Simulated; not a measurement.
# F_i (void) in BP (F-43m), charge −1

One charge state (−1) of a interstitial in BP (F-43m), run in a cell of 54 host atoms with 1 F put in.

Program: an electronic-structure code. Level of theory: plane-wave PAW DFT, r2SCAN; relaxation and single points of a defect supercell at fixed charge in a uniform background. Results are calculated unless marked as measured.

**1. The starting structure**

The cell holds 55 atoms: 27 B, 27 P and 1 F. Its edges and angles: a = 9.623 Å, b = 9.623 Å, c = 9.623 Å, α = 60.0°, β = 60.0°, γ = 60.0°. It derives from BP (space group F-43m). Nearest the centre at fractional (0.750, 0.083, 0.750): F55 at 0.00 Å, B41 at 1.96 Å, B5 at 1.96 Å, B37 at 1.96 Å, B47 at 1.96 Å, P52 at 2.27 Å, P36 at 2.27 Å, P54 at 2.27 Å. The cell carries charge −1.

Structure file:

```xyz
55
Lattice="0.0000 6.8046 6.8046 6.8046 0.0000 6.8046 6.8046 6.8046 0.0000" Properties=species:S:1:pos:R:3 pbc="T T T"
B     0.0000    0.0000    0.0000
P     3.4023    3.4023    3.4023
B     2.2682    2.2682    0.0000
P     5.6705    5.6705    3.4023
B     4.5364    4.5364    0.0000
P     7.9386    7.9386    3.4023
B     2.2682    0.0000    2.2682
P     5.6705    3.4023    5.6705
B     4.5364    2.2682    2.2682
P     7.9386    5.6705    5.6705
B     6.8046    4.5364    2.2682
P    10.2068    7.9386    5.6705
B     4.5364    0.0000    4.5364
P     7.9386    3.4023    7.9386
B     6.8046    2.2682    4.5364
P    10.2068    5.6705    7.9386
B     9.0727    4.5364    4.5364
P    12.4750    7.9386    7.9386
B     0.0000    2.2682    2.2682
P     3.4023    5.6705    5.6705
B     2.2682    4.5364    2.2682
P     5.6705    7.9386    5.6705
B     4.5364    6.8046    2.2682
P     7.9386   10.2068    5.6705
B     2.2682    2.2682    4.5364
P     5.6705    5.6705    7.9386
B     4.5364    4.5364    4.5364
P     7.9386    7.9386    7.9386
B     6.8046    6.8046    4.5364
P    10.2068   10.2068    7.9386
B     4.5364    2.2682    6.8046
P     7.9386    5.6705   10.2068
B     6.8046    4.5364    6.8046
P    10.2068    7.9386   10.2068
B     9.0727    6.8046    6.8046
P    12.4750   10.2068   10.2068
B     0.0000    4.5364    4.5364
P     3.4023    7.9386    7.9386
B     2.2682    6.8046    4.5364
P     5.6705   10.2068    7.9386
B     4.5364    9.0727    4.5364
P     7.9386   12.4750    7.9386
B     2.2682    4.5364    6.8046
P     5.6705    7.9386   10.2068
B     4.5364    6.8046    6.8046
P     7.9386   10.2068   10.2068
B     6.8046    9.0727    6.8046
P    10.2068   12.4750   10.2068
B     4.5364    4.5364    9.0727
P     7.9386    7.9386   12.4750
B     6.8046    6.8046    9.0727
P    10.2068   10.2068   12.4750
B     9.0727    9.0727    9.0727
P    12.4750   12.4750   12.4750
F     5.6705   10.2068    5.6705
```

Screening for the image-charge correction: ε∞ = 9.31, ε0 = 9.42, computed on the host (DFPT, PBEsol, on the r2SCAN cell), and a cell off the functional's own equilibrium shifts the ionic part.

The cell's shortest repeat is 9.6 Å.

**2. Geometry, r2SCAN**

Each atom starts 0.05 Å or so off its site in a random direction: a symmetric start keeps its symmetry, and would miss off-centre moves and Jahn–Teller distortions. Forces are taken on a 2×2×2 shifted mesh. The cell holds 1 electron more than the neutral one, with a uniform background that keeps it neutral on the whole.

qm1.relax/input.yaml reads:

```yaml
crystal:
  lattice:
    - [0.0, 2.26818541, 2.26818541]
    - [2.26818541, 0.0, 2.26818541]
    - [2.26818541, 2.26818541, 0.0]
  atoms:
    - { symbol: B, position: [0.0, 0.0, 0.0] }
    - { symbol: P, position: [0.75, 0.75, 0.75] }
  supercell: [3, 3, 3]
  defects: [{ interstitial: { symbol: F, position: [0.75, 0.083333, 0.75] } }]
total_charge: -1
basis:
  ecutwfc: 500
  xc_grid: 2
hamiltonian:
  xc: r2scan
  pseudopotentials: { kind: paw, paw: { folder: soft_1 } }
kpoints:
  mp_grid: { grid: [2, 2, 2], shift: [0.5, 0.5, 0.5] }
scf:
  occupations: { method: fixed }
  max_iter: 60
output:
  forces: true
  charged_corrections: { epsilon: 9.31, static_epsilon: 9.42 }
relax:
  f_tol: 0.02
  max_steps: 80
  random_displacement: { amplitude: 0.05, seed: 8638 }
checkpoint:
  write: "../qm1.relax.run"
  compress: false
  write_wavefunctions: true
  write_every: 100000
```

On the command line:

```sh
dft run input.yaml --threads 4 --pin off --max-ram 7536MiB --backend cpu --events-out ev --progress --plain --runs-dir out
```

Numbers of over 12 decimals in the logs are rounded to 6 here.

The log of the run:

```text
[... repeated set-up lines and file paths are left out, and long positions are rounded to six places ...]
Engine: dft, aarch64-unknown-linux-gnu
Pseudopotentials: kind: paw
Pseudopotential: B, paw, valence charge 3, recommended cutoff 500 eV (meta_gga), soft_1/B.paw
Pseudopotential: P, paw, valence charge 5, recommended cutoff 500 eV (meta_gga), soft_1/P.paw
Pseudopotential: F, paw, valence charge 7, recommended cutoff 500 eV (meta_gga), soft_1/F.paw
Functional definition: r2SCAN
  parameter k0 = 0.174
  parameter k1 = 0.065
  parameter a1 = 4.9479
  exchange = r2scan_x(k0 = k0, k1 = k1, a1 = a1)
  correlation = r2scan_c
Crystal: 55 atoms, lattice volume = 630.129 Å³
Basis set: ecut = 500 eV, 16049 PW (Γ), exchange–correlation on 144×144×144 points (8 copies of the dense FFT grid, shifted against one another)
Bands: 167, of which v1, the nominal top of the filled ones, is band 112 counted from 1 (111 counted from 0)
Symmetry: 1 space group operations
k-points: 4 of 8 (time reversal used)
Non-local potential: B, projectors of the file, l = 0: 2, l = 1: 2, l = 2: 1
Non-local potential: P, projectors of the file, l = 0: 2, l = 1: 2, l = 2: 1
Non-local potential: F, projectors of the file, l = 0: 2, l = 1: 2, l = 2: 1
PAW form: soft (Blöchl's): semilocal exchange-correlation on the pseudo side does not see the compensation charge
PAW frozen core: B, regenerated for the run's functional (the file was generated under x = pbe(κ = 0.804, μ = 0.219515), c = pbe(β = 0.066725))
PAW frozen core: P, regenerated for the run's functional (the file was generated under x = pbe(κ = 0.804, μ = 0.219515), c = pbe(β = 0.066725))
PAW frozen core: F, regenerated for the run's functional (the file was generated under x = pbe(κ = 0.804, μ = 0.219515), c = pbe(β = 0.066725))
PAW one-centre angular grid: B, 302 points (default); XC on 223 of its mesh's 2233 points in the sphere
PAW one-centre angular grid: P, 302 points (default); XC on 160 Gauss nodes
PAW one-centre angular grid: F, 302 points (default); XC on 160 Gauss nodes
Initial density: superposition of atomic densities (chi_scale 0.1, normalization cell, long waves kept (reshape's long-wave potential 0.78 eV rms))
Initial wavefunctions: pseudopotential atomic-orbital guess
Functional: x = r2scan, c = r2scan; τ floored in thin density (d = 2e-4 eV/Å³)
SCF iter   1: F=—  HF=-25591.639370 eV  |F-HF|=—  |Δ(HF+E_count)|=         —  Δρ=1.95e-1  dr2=4.53e2  dr2_τ=1.24e1  ethr=3.10e-3  ⟨swp⟩=6.0  Hψ=2467  notcnv=0  defer=211
preconditioner: auto → Resta (q_TF=auto, 2.296 Å⁻¹)  ε∞=4.6  [insulator: Δε(μ)=0.015 eV  Ē_g=11.699 eV  n_scr=136 (ndim 8)  ℏωp=22.1 eV  f_vac=0.000  ε∞_Penn≈4.6]
SCF iter   2: F=—  HF=-25568.283086 eV  |F-HF|=—  |Δ(HF+E_count)|=    2.34e1  Δρ=1.35e-1  dr2=8.66e1  dr2_τ=9.57e0  ethr=3.10e-3  ⟨swp⟩=6.2  Hψ=3463  notcnv=0  defer=206
SCF iter   3: F=—  HF=-25547.251442 eV  |F-HF|=—  |Δ(HF+E_count)|=    2.10e1  Δρ=6.27e-2  dr2=2.24e1  dr2_τ=5.54e-1  ethr=3.10e-3  ⟨swp⟩=4.8  Hψ=1708  notcnv=0  defer=197
SCF iter   4: F=—  HF=-25543.927552 eV  |F-HF|=—  |Δ(HF+E_count)|=    3.32e0  Δρ=3.81e-2  dr2=8.10e0  dr2_τ=3.98e-1  ethr=3.10e-3  ⟨swp⟩=5.0  Hψ=1325  notcnv=0  defer=204
SCF iter   5: F=—  HF=-25542.624973 eV  |F-HF|=—  |Δ(HF+E_count)|=    1.30e0  Δρ=6.07e-3  dr2=4.05e-1  dr2_τ=2.77e-2  ethr=3.10e-3  ⟨swp⟩=3.5  Hψ=1196  notcnv=0  defer=198
SCF iter   6: F=—  HF=-25542.535279 eV  |F-HF|=—  |Δ(HF+E_count)|=   8.97e-2  Δρ=2.56e-3  dr2=6.25e-2  dr2_τ=1.69e-3  ethr=1.81e-4  ⟨swp⟩=3.2  Hψ=827  notcnv=0  defer=212
SCF iter   7: F=—  HF=-25542.529820 eV  |F-HF|=—  |Δ(HF+E_count)|=   5.46e-3  Δρ=6.70e-4  dr2=5.48e-3  dr2_τ=8.88e-5  ethr=2.79e-5  ⟨swp⟩=4.0  Hψ=952  notcnv=0  defer=212
SCF iter   8: F=—  HF=-25542.529208 eV  |F-HF|=—  |Δ(HF+E_count)|=   6.12e-4  Δρ=2.70e-4  dr2=1.09e-3  dr2_τ=2.22e-5  ethr=2.45e-6  ⟨swp⟩=2.5  Hψ=1126  notcnv=0  defer=212
SCF iter   9: F=—  HF=-25542.529061 eV  |F-HF|=—  |Δ(HF+E_count)|=   1.46e-4  Δρ=2.06e-4  dr2=3.54e-4  dr2_τ=1.06e-5  ethr=4.85e-7  ⟨swp⟩=2.8  Hψ=889  notcnv=0  defer=212
SCF iter  10: F=—  HF=-25542.528985 eV  |F-HF|=—  |Δ(HF+E_count)|=   7.60e-5  Δρ=5.92e-5  dr2=2.38e-5  dr2_τ=8.52e-7  ethr=1.58e-7  ⟨swp⟩=3.0  Hψ=946  notcnv=0  defer=212
SCF iter  11: F=-25542.528980 eV  HF=-25542.528980 eV  |F-HF|=7.71e-8  |Δ(HF+E_count)|=   5.49e-6  Δρ=3.57e-6  dr2=1.32e-7  dr2_τ=6.85e-9  ethr=4.46e-9  ⟨swp⟩=7.0  Hψ=2255  notcnv=0
SCF 1 converged in 11 iterations: F = -25542.528980 eV  dr2 = 1.32e-7
  greatest PAW one-centre occupation: 0.951 electrons in one spin orbital (limit 2), on the F atom at site 54 (counted from 0), in its partial waves of l = 0
relax step   1: F+E_penalty+E_count = -25542.52897982 eV  Δ(F+E_penalty+E_count) = +0.000e0 eV  max|allowed force component| = 2.472e0 eV/Å  Δτ_max = 0.0000 Å  (11 SCF iters, dr2 threshold 1.00e-5 eV, accepted)
[... the SCF cycles and remarks between the steps are left out from here to the last step ...]
relax step   2: F+E_penalty+E_count = -25544.08175514 eV  Δ(F+E_penalty+E_count) = -1.553e0 eV  max|allowed force component| = 1.012e0 eV/Å  Δτ_max = 0.0730 Å  (5 SCF iters, dr2 threshold 1.00e-4 eV, accepted)
relax step   3: F+E_penalty+E_count = -25544.53965157 eV  Δ(F+E_penalty+E_count) = -4.579e-1 eV  max|allowed force component| = 8.911e-2 eV/Å  Δτ_max = 0.0674 Å  (6 SCF iters, dr2 threshold 6.40e-5 eV, accepted)
relax step   4: F+E_penalty+E_count = -25544.53965321 eV  Δ(F+E_penalty+E_count) = -1.642e-6 eV  max|allowed force component| = 8.813e-2 eV/Å  Δτ_max = 0.0003 Å  (3 SCF iters, dr2 threshold 4.96e-7 eV, accepted)
relax step   5: F+E_penalty+E_count = -25544.54176620 eV  Δ(F+E_penalty+E_count) = -2.113e-3 eV  max|allowed force component| = 3.129e-2 eV/Å  Δτ_max = 0.0091 Å  (5 SCF iters, dr2 threshold 4.85e-7 eV, accepted)
SCF iter   1: F=—  HF=-25544.542183 eV  |F-HF|=—  |Δ(HF+E_count)|=         —  Δρ=1.46e-4  dr2=1.27e-4  dr2_τ=5.35e-5  ethr=5.21e-7  ⟨swp⟩=5.0  Hψ=1342  notcnv=0  defer=212
SCF iter   2: F=—  HF=-25544.542213 eV  |F-HF|=—  |Δ(HF+E_count)|=   3.00e-5  Δρ=8.34e-5  dr2=3.17e-5  dr2_τ=6.06e-7  ethr=5.65e-8  ⟨swp⟩=2.0  Hψ=1146  notcnv=0  defer=212
SCF iter   3: F=—  HF=-25544.541994 eV  |F-HF|=—  |Δ(HF+E_count)|=   2.18e-4  Δρ=3.96e-5  dr2=7.55e-6  dr2_τ=5.09e-7  ethr=1.41e-8  ⟨swp⟩=2.2  Hψ=931  notcnv=0  defer=210
SCF iter   4: F=—  HF=-25544.541993 eV  |F-HF|=—  |Δ(HF+E_count)|=   1.43e-6  Δρ=7.84e-6  dr2=3.14e-7  dr2_τ=1.68e-8  ethr=3.37e-9  ⟨swp⟩=3.0  Hψ=944  notcnv=0  defer=210
SCF iter   5: F=-25544.541993 eV  HF=-25544.541993 eV  |F-HF|=3.55e-9  |Δ(HF+E_count)|=   6.32e-8  Δρ=1.78e-6  dr2=1.63e-8  dr2_τ=7.13e-10  ethr=4.46e-11  ⟨swp⟩=5.0  Hψ=2032  notcnv=0
SCF 6 converged in 5 iterations: F = -25544.541993 eV  dr2 = 1.63e-8
relax step   6: F+E_penalty+E_count = -25544.54199304 eV  Δ(F+E_penalty+E_count) = -2.268e-4 eV  max|allowed force component| = 5.078e-3 eV/Å  Δτ_max = 0.0018 Å  (5 SCF iters, accepted)
NSCF: frozen V_eff on 4 k-points
the band table was solved once a step of the walk had ended and its energy, with any forces and stress, was formed, with the checks that follow a solve (4025 applications of the Hamiltonian). They found nothing against the state; [...]
iter 1 solved again at ethr=7.28e-12 eV; its pass at ethr=3.10e-3 eV (dr2=1.63e-8 eV) is discarded
SCF iter   1: F=—  HF=-25544.541993 eV  |F-HF|=—  |Δ(HF+E_count)|=         —  Δρ=1.79e-6  dr2=1.63e-8  dr2_τ=7.15e-10  ethr=7.28e-12  ⟨swp⟩=1.0  Hψ=1868  notcnv=0
SCF iter   2: F=-25544.541993 eV  HF=-25544.541993 eV  |F-HF|=2.19e-9  |Δ(HF+E_count)|=   3.53e-9  Δρ=1.01e-6  dr2=5.59e-9  dr2_τ=2.28e-10  ethr=7.28e-12  ⟨swp⟩=4.0  Hψ=1570  notcnv=0
SCF 7 converged in 2 iterations: F = -25544.541993 eV  dr2 = 5.59e-9
NSCF: frozen V_eff on 4 k-points
the band table was solved once a step of the walk had ended and its energy, with any forces and stress, was formed, with the checks that follow a solve (2446 applications of the Hamiltonian). They found nothing against the state; [...]
SCF converged after 2 iterations
Free energy (F): -25544.541993 eV
Harris-Foulkes:  -25544.541993 eV  (|F-HF|=2.19e-9)
Internal energy: -25544.541993 eV  (E = F + TS)
E sigma→0 (E₀):  -25544.541993 eV
Fermi energy:    9.155184 eV
--- Per-component energies (eV) ---
  E_band       = 537.509860
  E_kinetic    = 3492.958080
  E_local      = -2497.883985  (includes V_loc(G=0)·N_el)
  E_nonlocal   = 1143.594549
  E_hartree    = 844.082175
  E_xc         = -2832.507922
  E_vxc        = -3076.318884  (∫ρ·V_xc dr)
  E_paw        = -17641.893818  (= ΣΔE_a)
  E_vpaw       = -355.184394  (= ΣTr[D̂ρ^β])
  E_aug_tail   = 0.000300  (compensation charges beyond the density's cutoff)
  E_vtau       = 142.179096  (kinetic-family band-sum trace: ∫τ·v_τ [+ j·A + Jᵃ·Aᵃ] dr)
  E_ewald      = -8049.909298
  E_core_change = -2.982072  (= ΣΔE_core)
  E_smearing   = -0.000000  (= −TS)
  E_closure    = -0.000000  (closes the sum)
  E_deformation_potential = -16.389589  (in the stress; not in F)
  Σ components = -25544.541993   (vs F -25544.541993, Δ=0.00e0)
--- Forces (eV/Å), atoms counted from 1 ---
  atom   1  B      0.00022838     0.00208113     0.00068317
  atom   2  P     -0.00399468     0.00376226    -0.00158531
  [... 2 atoms left out ...]
  atom   5  B     -0.00081717    -0.00120239     0.00013600
  [... 16 atoms left out ...]
  atom  22  P     -0.00139497    -0.00412400    -0.00314163
  [... 1 atom left out ...]
  atom  24  P      0.00408316     0.00018584    -0.00171352
  [... 11 atoms left out ...]
  atom  36  P     -0.00244982    -0.00021174    -0.00270041
  atom  37  B      0.00006586     0.00026425    -0.00046470
  [... 3 atoms left out ...]
  atom  41  B      0.00143406     0.00061511     0.00004654
  [... 5 atoms left out ...]
  atom  47  B     -0.00048536    -0.00098983    -0.00037870
  [... 4 atoms left out ...]
  atom  52  P     -0.00382926    -0.00123536    -0.00353957
  [... 1 atom left out ...]
  atom  54  P      0.00095202     0.00445820    -0.00204481
  atom  55  F     -0.00104805    -0.00070763    -0.00095786
  max |Σ_I F_I| component: 2.30e-3 eV/Å
--- Charged-cell corrections in eV (Makov–Payne, q = -1.000 e, ε = 9.420) ---
  F (periodic)     = -25544.541993  (uncorrected; the corrections below are reported, never added to it)
  E_corr1          = +0.257494  (monopole, q²α_M/2εL)
  F Makov-Payne    = -25544.284499  (F + E_corr1; no measured alignment; for a localised charge, not one spread in a band: unchecked)
  no potential alignment in this run, which stands beside a crystal: run the host's input off dft write-host-input, and read the two finished runs by dft place-levels (neither reads a slab, a wire or a sheet, whose cell leaves a vacuum)
--- Band table (eV) ---
  k-point 0: bands = ["-15.9258", "-6.8018", "-5.7962", "-5.1905", [... 159 left out ...] "15.8496", "15.8497", "15.9942", "16.8982"]
  k-point 1: bands = ["-15.9258", "-6.4849", "-6.1239", "-5.7907", [... 159 left out ...] "15.8504", "15.9087", "15.9470", "15.9642"]
  [... further k-points left out ...]
--- Relaxed structure (6 steps of the walk, 6 accepted, 0 SCFs on fresh bases) ---
  F+E_penalty+E_count = -25544.54199304 eV   max|allowed force component| = 5.078e-3 eV/Å
  atoms:
    - { symbol: B, position: [0.000937, -0.001587, 0.001042] }
    - { symbol: P, position: [0.249566, 0.250108, 0.249675] }
    [... 2 atoms left out ...]
    - { symbol: B, position: [0.007686, -0.002634, 0.663764] }
    [... 16 atoms left out ...]
    - { symbol: P, position: [0.579093, 0.253974, 0.579166] }
    [... 1 atom left out ...]
    - { symbol: P, position: [0.579139, 0.253807, 0.920188] }
    [... 11 atoms left out ...]
    - { symbol: P, position: [0.579070, 0.912785, 0.920359] }
    - { symbol: B, position: [0.663670, -0.002629, 0.007759] }
    [... 3 atoms left out ...]
    - { symbol: B, position: [0.663809, -0.002499, 0.663881] }
    [... 5 atoms left out ...]
    - { symbol: B, position: [0.663671, 0.341384, 0.663761] }
    [... 4 atoms left out ...]
    - { symbol: P, position: [0.920280, 0.912786, 0.579171] }
    [... 1 atom left out ...]
    - { symbol: P, position: [0.920108, 0.912837, 0.920185] }
    - { symbol: F, position: [0.749633, 0.083338, 0.749725] }
```

It took 2.9 min on 4 threads of Arm Neoverse V1, shared host; peak memory 3.1 GiB.

The steps of the relaxation:

```tsv
step	energy less that of the first step (eV)	largest force component (eV/Å)
1	0.0000	2.4722
2	-1.5528	1.0119
3	-2.0107	0.0891
4	-2.0107	0.0881
5	-2.0128	0.0313
6	-2.0130	0.0051
```

The atoms that moved most (Å, from the sites as typed, ahead of the random displacement, the mean shift of all atoms taken out):

```tsv
atom	dx	dy	dz	length
B5	-0.036	0.037	0.037	0.063
B47	0.037	-0.036	0.037	0.063
B37	0.037	0.037	-0.036	0.063
B41	-0.034	-0.034	-0.034	0.059
P36	0.000	0.000	-0.053	0.053
P52	-0.053	0.000	0.000	0.053
P22	0.000	-0.053	0.000	0.053
P24	0.052	0.000	0.000	0.052
```

The largest force component ends at 0.0051 eV/Å, within the tolerance of 0.02 eV/Å. The energy fell by 2.01 eV, counted from the randomly displaced start.

Neighbours of F55 at the end:

```tsv
atom	distance (Å)
B41	2.023
B37	2.027
B47	2.028
B5	2.028
P40	2.320
P24	2.320
P54	2.320
P22	2.321
P52	2.321
P36	2.321
```

(Continued in part 2 of 2.)

[Logs are printed without paths, hosts, clocks, repeated set-up lines and the standing remarks that a program may print on its own settings, such as how far it seeks lower states.]

[Hosts, paths, dates, database ids (printed as entryN), source tags and the programs' standing remarks are cut or masked in the printed files.]

[A defect's name tells the site on which it was built; relaxed atoms can leave that site.]

[For some hosts the program warned that the k-mesh of the response run may be too coarse for force constants and the static dielectric constant; such warnings are not shown here.]
